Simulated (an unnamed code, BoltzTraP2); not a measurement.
**Strain and the band edges of SiC (Moissanite 6H)**

Aim: how do the band edges of SiC (Moissanite 6H) move and split under small strains?

Program: the unnamed code. Level of theory: DFT PBEsol, scalar-relativistic, plane waves, PAW. Results are calculated unless marked as measured.

**What experiment says.**

For SiC, 6H (bulk crystal, literature), “Charge spill-out and work function of few-layer graphene on SiC(0001)” (2018, arxiv:1806.04908) quotes earlier work: band gap (indirect gap, experimental literature value) 3.03 eV [Literature value cited in passing in the theory part; temperature and measurement method …].

The database entry behind the starting cell differs from later determinations by our own check (an axis about 0.5 % long against later determinations), so it need not match the best structure at ambient conditions.

### Step 1. Starting point

It takes space group P6_3mc (No. 186, hexagonal). Conventional cell: a = 3.095 Å, b = 3.095 Å, c = 15.170 Å, α = 90.00°, β = 90.00°, γ = 120.00°. Nearest to Si lie 4 C at 1.90 Å. Si has 4 C at 1.90 Å nearest. Nearest to C lie 4 Si at 1.90 Å. C has 4 Si at 1.90 Å nearest. Farther neighbours are not listed.

Structure file:

```cif
data_structure
_symmetry_space_group_name_H-M 'P 1'
_symmetry_Int_Tables_number 1
_cell_length_a 3.0950
_cell_length_b 3.0950
_cell_length_c 15.1700
_cell_angle_alpha 90.000
_cell_angle_beta 90.000
_cell_angle_gamma 120.000
_cell_volume 125.85
loop_
_atom_site_label
_atom_site_type_symbol
_atom_site_fract_x
_atom_site_fract_y
_atom_site_fract_z
_atom_site_occupancy
Si1 Si 0.00000 0.00000 0.12500 1
Si2 Si 0.00000 0.00000 0.62500 1
Si3 Si 0.33333 0.66667 0.29170 1
Si4 Si 0.66667 0.33333 0.79170 1
Si5 Si 0.33333 0.66667 0.95830 1
Si6 Si 0.66667 0.33333 0.45830 1
C7 C 0.00000 0.00000 0.00000 1
C8 C 0.00000 0.00000 0.50000 1
C9 C 0.33333 0.66667 0.16670 1
C10 C 0.66667 0.33333 0.66670 1
C11 C 0.33333 0.66667 0.83330 1
C12 C 0.66667 0.33333 0.33330 1
```

### Step 2. Run at the given cell

The cell keeps its given size, so that the results do not carry the functional's error in volume. The ions relax in it.

The input, input.yaml:

```yaml
crystal:
  lattice:
    - [3.095, 0.0, 0.0]
    - [-1.5475, 2.680349, 0.0]
    - [0.0, 0.0, 15.17]
  atoms:
    - { symbol: Si, position: [0.0, 0.0, 0.125] }
    - { symbol: Si, position: [0.0, 0.0, 0.625] }
    - { symbol: Si, position: [0.333333, 0.666667, 0.2917] }
    - { symbol: Si, position: [0.666667, 0.333333, 0.7917] }
    - { symbol: Si, position: [0.333333, 0.666667, 0.9583] }
    - { symbol: Si, position: [0.666667, 0.333333, 0.4583] }
    - { symbol: C, position: [0.0, 0.0, 0.0] }
    - { symbol: C, position: [0.0, 0.0, 0.5] }
    - { symbol: C, position: [0.333333, 0.666667, 0.1667] }
    - { symbol: C, position: [0.666667, 0.333333, 0.6667] }
    - { symbol: C, position: [0.333333, 0.666667, 0.8333] }
    - { symbol: C, position: [0.666667, 0.333333, 0.3333] }
kpoints:
  mp_grid: { grid: [12, 12, 2] }
hamiltonian:
  xc: pbesol
scf:
  occupations: { method: gaussian, width: 0.02 }
output:
  forces: true
  stress: true
  eigenvalues: true
  populations: true
  write_density: true
  write_potential: true
  elf: true
  volumetric_format: npy
relax:
  adjacent_minimum: "off"
  f_tol: 0.001
  max_steps: 60
```

Started as:

```bash
$ dft run input.yaml --threads 4 --pin off --max-ram 16384MiB --backend cpu --events-out ev --progress --plain --runs-dir out
```

Numbers of over 12 decimals in the logs are rounded to 6 here.

Output:

```text
[...]
- { symbol: C, position: [0.666667, 0.333333, 0.333300] }
--- Löwdin populations: 12 sites ---
  site symbol       q [e]
     0     Si      2.9710
     1     Si      2.9710
     2     Si      2.9711
     3     Si      2.9711
     4     Si      2.9580
     5     Si      2.9580
     6      C      4.9644
     7      C      4.9644
     8      C      4.9537
     9      C      4.9537
    10      C      4.9515
    11      C      4.9515
  spilling = 0.009595 (of n_electrons = 48.000000)
[key lines of the parts left out:]
SCF converged after 6 iterations
Free energy (F): -5212.233194 eV
Fermi energy:    10.253543 eV
P = ⅓ Tr σ = -3.1560 GPa (-31.560 kbar)
```

The job ended after 18 s (4 threads of Arm Neoverse V2, shared host; peak memory 0.49 GiB).

Relaxation path:

```csv
step,energy less that of the first step (eV),largest force component (eV/Å)
1,0.0000,0.1432
2,-0.0007,0.0656
3,-0.0009,0.0095
4,-0.0009,0.0021
5,-0.0009,0.0000
```

The run keeps the 12 symmetry operations that it works with, so distortions that break them were not tested.

Numbers from this step:

```yaml
free_energy: -5212.2332 eV
pressure: -3.156 GPa
energy_per_atom: -434.3528 eV
volume_per_atom: 10.49 Å³
vbm_k: 0, 0, 0
cbm_k: 0, -0.5, 0
gap_on_the_ground_state_mesh: 1.927 eV
direct_gap_on_the_ground_state_mesh: 3.025 eV
```

First to last step the energy falls by 0.001 eV; the largest move, 0.005 Å, is that of C7 and 1 other atom alike.

### Step 3. Effective masses

Central differences along 13 directions give the curvature at each extremum. Two step lengths are used, which the caption names.

The input, input.yaml:

```yaml
crystal:
  lattice:
    - [3.0950002167, 0.0, 0.0]
    - [-1.5475001083, 2.6803488124, 0.0]
    - [0.0, 0.0, 15.17]
  atoms:
    - { symbol: Si, position: [0.0, 0.0, 0.1250583494] }
    - { symbol: Si, position: [0.0, 0.0, 0.6250583494] }
    - { symbol: Si, position: [0.3333333333, 0.6666666667, 0.2918384344] }
    - { symbol: Si, position: [0.6666666667, 0.3333333333, 0.7918384344] }
    - { symbol: Si, position: [0.3333333333, 0.6666666667, 0.9583279452] }
    - { symbol: Si, position: [0.6666666667, 0.3333333333, 0.4583279452] }
    - { symbol: C, position: [0.0, 0.0, -0.0003377884] }
    - { symbol: C, position: [0.0, 0.0, 0.4996622116] }
    - { symbol: C, position: [0.3333333333, 0.6666666667, 0.1668127793] }
    - { symbol: C, position: [0.6666666667, 0.3333333333, 0.6668127793] }
    - { symbol: C, position: [0.3333333333, 0.6666666667, 0.83330028] }
    - { symbol: C, position: [0.6666666667, 0.3333333333, 0.33330028] }
kpoints:
  mp_grid: { grid: [12, 12, 2] }
hamiltonian:
  xc: pbesol
scf:
  occupations: { method: gaussian, width: 0.01 }
  n_extra_bands: 18
output:
  eigenvalues: true
  eigenstates:
    kpoints:
      - [0.0, -0.5, 0.241761712]
      - [0.003940677, -0.501970338, 0.241761712]
      - [0.0, -0.496587274, 0.241761712]
      - [0.0, -0.5, 0.261076756]
      - [0.002786479, -0.498980078, 0.241761712]
      - [0.002786479, -0.503806401, 0.241761712]
      - [0.002786479, -0.50139324, 0.25541951]
      - [0.002786479, -0.50139324, 0.228103913]
      [... 98 more points cut here ...]
checkpoint:
  read: start.run
  write: ck
  compress: false
  write_wavefunctions: false
  write_every: 100000
```

Output:

```text
Warning: checkpoint.read: basis.xc_grid differs: saved 2, current 1 (points along each axis for each point of the dense box; where the key is left out runs that use forces, runs that use the stress, dielectric runs by a finite field, finite-displacement phonons, runs of phonons.displacement_patterns under a GGA or a meta-GGA, phonons by method: dfpt, dielectric runs by the response, runs on support functions, runs on [...]
[...]
--- Band table (eV; the first three rows and the last of 38) ---
  k-point 0: bands = [... 20 lower, 8.9857, 9.2646, 9.2899, 9.2899, 14.2705, 14.4414, 14.8466, 15.3576, ... 14 higher]
  k-point 1: bands = [... 20 lower, 9.1935, 9.1935, 9.1935, 9.1935, 14.3373, 14.3373, 15.0794, 15.0794, ... 14 higher]
  k-point 2: bands = [... 20 lower, 8.8422, 8.8745, 9.1862, 9.2425, 14.5898, 14.7846, 15.0304, 15.4909, ... 14 higher]
  k-point 37: bands = [... 20 lower, 6.6595, 6.6595, 7.0353, 7.0353, 12.8483, 12.8483, 13.5214, 13.5214, ... 14 higher]
[key lines of the parts left out:]
SCF converged after 6 iterations
Free energy (F): -5212.233322 eV
Fermi energy:    10.253579 eV
```

The job ended after 15 s (4 threads; peak memory 0.57 GiB; 59 s of CPU time).

This step gave:

| Item | Value |
| --- | --- |
| free energy | -5212.2333 eV |
| gap | 1.919 eV |
| least direct gap at the extrema | 3.068 eV |

Principal masses from central differences at 0.008 and 0.03 1/Å; none where several bands meet, where no mass tensor could be fitted or where the gap at the point is too small for a parabola. Band extrema:

```csv
band,point,k1,k2,k3,valleys in the zone,degeneracy,E - E_VBM (eV),direct gap there (eV),m1 (m_e),m2 (m_e),m3 (m_e),DOS mass of one valley (m_e),conductivity mass (m_e),non-parabolicity (1/eV)
conduction,"(0,-0.5,0.24)",0,-0.5,0.2418,6,1,1.919,3.068,0.234,0.743,1.47,0.635,0.476,-
valence,Γ,0,0,0,1,2,0,4.981,-,-,-,-,-,-
```

The refined gap is 1.919 eV, 8 meV under the value on the ground-state mesh, which misses an extremum.

### Step 4. Strained cell: uniform, +0.5 %

Uniform scaling of the cell gives the volume potentials and the stiffness against it.

The cell differs from the one that the last finished run ended in (a 3.095 → 3.110 Å, b 3.095 → 3.110 Å, c 15.170 → 15.246 Å).

The input, input.yaml:

```yaml
crystal:
  lattice:
    - [3.1104752178, 0.0, 0.0]
    - [-1.5552376089, 2.6937505564, 0.0]
    - [0.0, 0.0, 15.24585]
  atoms:
    - { symbol: Si, position: [0.0, 0.0, 0.1250583494] }
    - { symbol: Si, position: [0.0, 0.0, 0.6250583494] }
    - { symbol: Si, position: [0.3333333333, 0.6666666667, 0.2918384344] }
    - { symbol: Si, position: [0.6666666667, 0.3333333333, 0.7918384344] }
    - { symbol: Si, position: [0.3333333333, 0.6666666667, 0.9583279452] }
    - { symbol: Si, position: [0.6666666667, 0.3333333333, 0.4583279452] }
    - { symbol: C, position: [0.0, 0.0, -0.0003377884] }
    - { symbol: C, position: [0.0, 0.0, 0.4996622116] }
    - { symbol: C, position: [0.3333333333, 0.6666666667, 0.1668127793] }
    - { symbol: C, position: [0.6666666667, 0.3333333333, 0.6668127793] }
    - { symbol: C, position: [0.3333333333, 0.6666666667, 0.83330028] }
    - { symbol: C, position: [0.6666666667, 0.3333333333, 0.33330028] }
kpoints:
  mp_grid: { grid: [9, 9, 2] }
hamiltonian:
  xc: pbesol
scf:
  occupations: { method: gaussian, width: 0.01 }
  n_extra_bands: 12
output:
  forces: true
  stress: true
  eigenvalues: true
  eigenstates:
    kpoints:
      - [0.5, 0.5, -0.241761712]
      - [0.0, 0.5, -0.241761712]
      - [0.5, 0.0, -0.241761712]
      - [0.0, 0.0, 0.0]
  write_potential: true
  volumetric_format: npy
relax:
  adjacent_minimum: "off"
  f_tol: 0.002
  max_steps: 30
```

Output:

```text
[...]
- { symbol: Si, position: [0.333333, 0.666667, 0.958324] }
    - { symbol: Si, position: [0.666667, 0.333333, 0.458324] }
    - { symbol: C, position: [0, 0, -0.000338864] }
    - { symbol: C, position: [0, 0, 0.499661] }
    - { symbol: C, position: [0.333333, 0.666667, 0.166815] }
    - { symbol: C, position: [0.666667, 0.333333, 0.666815] }
    - { symbol: C, position: [0.333333, 0.666667, 0.833298] }
    - { symbol: C, position: [0.666667, 0.333333, 0.333298] }
[key lines of the parts left out:]
SCF converged after 6 iterations
Free energy (F): -5212.176347 eV
Fermi energy:    10.109703 eV
P = ⅓ Tr σ = -6.1990 GPa (-61.990 kbar)
```

It took 5.4 s on 4 threads; peak memory 0.46 GiB; 20 s of CPU time.

Hardly anything moved in the relaxation; the energy changed by under 0.2 meV an atom.

From the run's Fermi level; bands 1 to 24 are filled. Levels at the listed points:

```csv
k1,k2,k3,band 22 (eV),band 23 (eV),band 24 (eV),band 25 (eV),band 26 (eV),band 27 (eV)
0.5,0.5,-0.2418,-2.629,-2.533,-2.149,0.9149,1.05,2.114
0,0.5,-0.2418,-2.629,-2.533,-2.149,0.9149,1.05,2.114
0.5,0,-0.2418,-2.629,-2.533,-2.149,0.9149,1.05,2.114
0,0,0,-1.03,-1.005,-1.005,3.847,4.019,4.417
```

The pressure is -6.20 GPa.

### Step 5. Strained cell: uniform, -0.5 %

The same strain reversed: the difference of the two runs gives the linear term.

The cell differs from the one that the last finished run ended in (a 3.110 → 3.080 Å, b 3.110 → 3.080 Å, c 15.246 → 15.094 Å).

Changes to input.yaml since step 4:

```diff
@@ -2,5 +2,5 @@
   lattice:
-    - [3.1104752178, 0.0, 0.0]
-    - [-1.5552376089, 2.6937505564, 0.0]
-    - [0.0, 0.0, 15.24585]
+    - [3.0795252156, 0.0, 0.0]
+    - [-1.5397626078, 2.6669470683, 0.0]
+    - [0.0, 0.0, 15.09415]
   atoms:
```

Output:

```text
[...]
Crystal: 12 atoms, lattice volume = 123.967 Å³
Basis set: ecut = 420 eV, 2415 PW (Γ), exchange–correlation on 48×48×216 points (8 copies of the dense FFT grid, shifted against one another)
Bands: 36, of which v1, the nominal top of the filled ones, is band 24 counted from 1 (23 counted from 0)
Symmetry: 12 space group operations
[...]
- { symbol: Si, position: [0.333333, 0.666667, 0.958332] }
    - { symbol: Si, position: [0.666667, 0.333333, 0.458332] }
    - { symbol: C, position: [0, 0, -0.000337155] }
    - { symbol: C, position: [0, 0, 0.499663] }
    - { symbol: C, position: [0.333333, 0.666667, 0.166810] }
    - { symbol: C, position: [0.666667, 0.333333, 0.666810] }
    - { symbol: C, position: [0.333333, 0.666667, 0.833302] }
    - { symbol: C, position: [0.666667, 0.333333, 0.333302] }
[key lines of the parts left out:]
SCF converged after 6 iterations
Free energy (F): -5212.250142 eV
Fermi energy:    10.483676 eV
P = ⅓ Tr σ = 0.0918 GPa (0.918 kbar)
```

Wall time 5.5 s (4 threads); peak memory 0.45 GiB; 21 s of CPU time.

Hardly anything moved in the relaxation; the energy changed by under 0.2 meV an atom.

From the run's Fermi level; bands 1 to 24 are filled. Levels at the listed points:

```csv
k1,k2,k3,band 22 (eV),band 23 (eV),band 24 (eV),band 25 (eV),band 26 (eV),band 27 (eV)
0.5,0.5,-0.2418,-2.651,-2.552,-2.158,0.9131,1.059,2.164
0,0.5,-0.2418,-2.651,-2.552,-2.158,0.9131,1.059,2.164
0.5,0,-0.2418,-2.651,-2.552,-2.158,0.9131,1.059,2.164
0,0,0,-1.03,-1.004,-1.004,4.106,4.275,4.687
```

The pressure is 0.09 GPa.

### Step 6. Strained cell: along x, +0.5 %

A stretch along x gives the potentials and stresses for that axis.

The cell differs from the one that the last finished run ended in (a 3.080 → 3.110 Å, b 3.080 → 3.099 Å, c 15.094 → 15.170 Å).

Changes to input.yaml since step 5:

```diff
@@ -2,5 +2,5 @@
   lattice:
-    - [3.0795252156, 0.0, 0.0]
-    - [-1.5397626078, 2.6669470683, 0.0]
-    - [0.0, 0.0, 15.09415]
+    - [3.1104752178, 0.0, 0.0]
+    - [-1.5552376089, 2.6803488124, 0.0]
+    - [0.0, 0.0, 15.17]
   atoms:
```

Output:

```text
[...]
Crystal: 12 atoms, lattice volume = 126.475 Å³
Basis set: ecut = 420 eV, 2467 PW (Γ), exchange–correlation on 48×48×216 points (8 copies of the dense FFT grid, shifted against one another)
Bands: 36, of which v1, the nominal top of the filled ones, is band 24 counted from 1 (23 counted from 0)
Symmetry: 4 space group operations
[...]
- { symbol: Si, position: [0.332602, 0.665204, 0.958369] }
    - { symbol: Si, position: [0.667398, 0.334796, 0.458369] }
    - { symbol: C, position: [-0.00117874, -0.00235748, -0.000383358] }
    - { symbol: C, position: [0.00117874, 0.00235748, 0.499617] }
    - { symbol: C, position: [0.332951, 0.665901, 0.166776] }
    - { symbol: C, position: [0.667049, 0.334099, 0.666776] }
    - { symbol: C, position: [0.332939, 0.665879, 0.833260] }
    - { symbol: C, position: [0.667061, 0.334121, 0.333260] }
[key lines of the parts left out:]
SCF converged after 6 iterations
Free energy (F): -5212.214341 eV
Fermi energy:    10.227854 eV
P = ⅓ Tr σ = -4.1905 GPa (-41.905 kbar)
```

The job ended after 19 s (4 threads; peak memory 0.52 GiB).

The steps of the relaxation:

```csv
step,energy less that of the first step (eV),largest force component (eV/Å)
1,0.0000,0.0449
2,-0.0003,0.0264
3,-0.0004,0.0051
4,-0.0004,0.0001
```

The run keeps the 4 symmetry operations that it works with, so distortions that break them were not tested.

Final coordinates:

```cif
data_structure
_symmetry_space_group_name_H-M 'P 1'
_symmetry_Int_Tables_number 1
_cell_length_a 3.1105
_cell_length_b 3.0989
_cell_length_c 15.1700
_cell_angle_alpha 90.000
_cell_angle_beta 90.000
_cell_angle_gamma 120.124
_cell_volume 126.47
loop_
_atom_site_label
_atom_site_type_symbol
_atom_site_fract_x
_atom_site_fract_y
_atom_site_fract_z
_atom_site_occupancy
Si1 Si 0.99919 0.99838 0.12510 1
Si2 Si 0.00081 0.00162 0.62510 1
Si3 Si 0.33330 0.66659 0.29188 1
Si4 Si 0.66670 0.33341 0.79188 1
Si5 Si 0.33260 0.66520 0.95837 1
Si6 Si 0.66740 0.33480 0.45837 1
C7 C 0.99882 0.99764 0.99962 1
C8 C 0.00118 0.00236 0.49962 1
C9 C 0.33295 0.66590 0.16678 1
C10 C 0.66705 0.33410 0.66678 1
C11 C 0.33294 0.66588 0.83326 1
C12 C 0.66706 0.33412 0.33326 1
```

From the run's Fermi level; bands 1 to 24 are filled. Levels at the listed points:

```csv
k1,k2,k3,band 22 (eV),band 23 (eV),band 24 (eV),band 25 (eV),band 26 (eV),band 27 (eV)
0.5,0.5,-0.2418,-2.625,-2.516,-2.127,0.9342,1.071,2.15
0,0.5,-0.2418,-2.612,-2.58,-2.188,0.8934,1.013,2.074
0.5,0,-0.2418,-2.625,-2.516,-2.127,0.9342,1.071,2.15
0,0,0,-1.027,-1.009,-0.9869,3.899,4.072,4.478
```

First to last step the energy falls by 0.000 eV; the largest move, 0.006 Å, is that of C8 and 1 other atom alike.

### Step 7. Strained cell: along x, -0.5 %

The same strain reversed: the difference of the two runs gives the linear term.

The cell differs from the one that the last finished run ended in (a 3.110 → 3.080 Å, b 3.099 → 3.091 Å, γ 120.1 → 119.9°).

Changes to input.yaml since step 6:

```diff
@@ -2,4 +2,4 @@
   lattice:
-    - [3.1104752178, 0.0, 0.0]
-    - [-1.5552376089, 2.6803488124, 0.0]
+    - [3.0795252156, 0.0, 0.0]
+    - [-1.5397626078, 2.6803488124, 0.0]
     - [0.0, 0.0, 15.17]
```

Output:

```text
[...]
Crystal: 12 atoms, lattice volume = 125.216 Å³
Basis set: ecut = 420 eV, 2431 PW (Γ), exchange–correlation on 48×48×216 points (8 copies of the dense FFT grid, shifted against one another)
Bands: 36, of which v1, the nominal top of the filled ones, is band 24 counted from 1 (23 counted from 0)
Symmetry: 4 space group operations
[...]
- { symbol: Si, position: [0.334060, 0.668120, 0.958286] }
    - { symbol: Si, position: [0.665940, 0.331880, 0.458286] }
    - { symbol: C, position: [0.00118659, 0.00237318, -0.000291765] }
    - { symbol: C, position: [-0.00118659, -0.00237318, 0.499708] }
    - { symbol: C, position: [0.333710, 0.667420, 0.166851] }
    - { symbol: C, position: [0.666290, 0.332580, 0.666851] }
    - { symbol: C, position: [0.333734, 0.667468, 0.833341] }
    - { symbol: C, position: [0.666266, 0.332532, 0.333341] }
[key lines of the parts left out:]
SCF converged after 6 iterations
Free energy (F): -5212.240275 eV
Fermi energy:    10.365165 eV
P = ⅓ Tr σ = -2.0911 GPa (-20.911 kbar)
```

It took 20 s on 4 threads; peak memory 0.52 GiB.

Relaxation path:

```csv
step,energy less that of the first step (eV),largest force component (eV/Å)
1,0.0000,0.0471
2,-0.0003,0.0278
3,-0.0004,0.0051
4,-0.0004,0.0001
```

Forces are held to the 4 operations that the run works with; a distortion that breaks them can't arise in this run.

The relaxed structure:

```
Si C
1.0
     3.07953    0.00000    0.00000
    -1.53976    2.68035    0.00000
     0.00000    0.00000   15.17000
Si C
6 6
Cartesian
  0.0000 0.0044 1.8965
  0.0000 -0.0044 9.4815
  0.0000 1.7871 4.4265
  1.5398 0.8932 12.0115
  0.0000 1.7908 14.5372
  1.5398 0.8896 6.9522
  0.0000 0.0064 -0.0044
  0.0000 -0.0064 7.5806
  0.0000 1.7889 2.5311
  1.5398 0.8914 10.1161
  0.0000 1.7890 12.6418
  1.5398 0.8913 5.0568
```

From the run's Fermi level; bands 1 to 24 are filled. Levels at the listed points:

```csv
k1,k2,k3,band 22 (eV),band 23 (eV),band 24 (eV),band 25 (eV),band 26 (eV),band 27 (eV)
0.5,0.5,-0.2418,-2.658,-2.57,-2.183,0.892,1.037,2.125
0,0.5,-0.2418,-2.67,-2.506,-2.12,0.9314,1.093,2.201
0.5,0,-0.2418,-2.658,-2.57,-2.183,0.892,1.037,2.125
0,0,0,-1.054,-1.026,-0.9833,4.046,4.215,4.619
```

[end of part 1 of 2]

[Launcher and loader lines and one remark on files are left out of these logs.]

[Logs are printed without paths, hosts, clocks, repeated set-up lines and the standing remarks that a program may print on its own settings, such as how far it seeks lower states.]

[Hosts, paths, dates, database ids (printed as entryN), source tags and the programs' standing remarks are cut or masked in the printed files.]
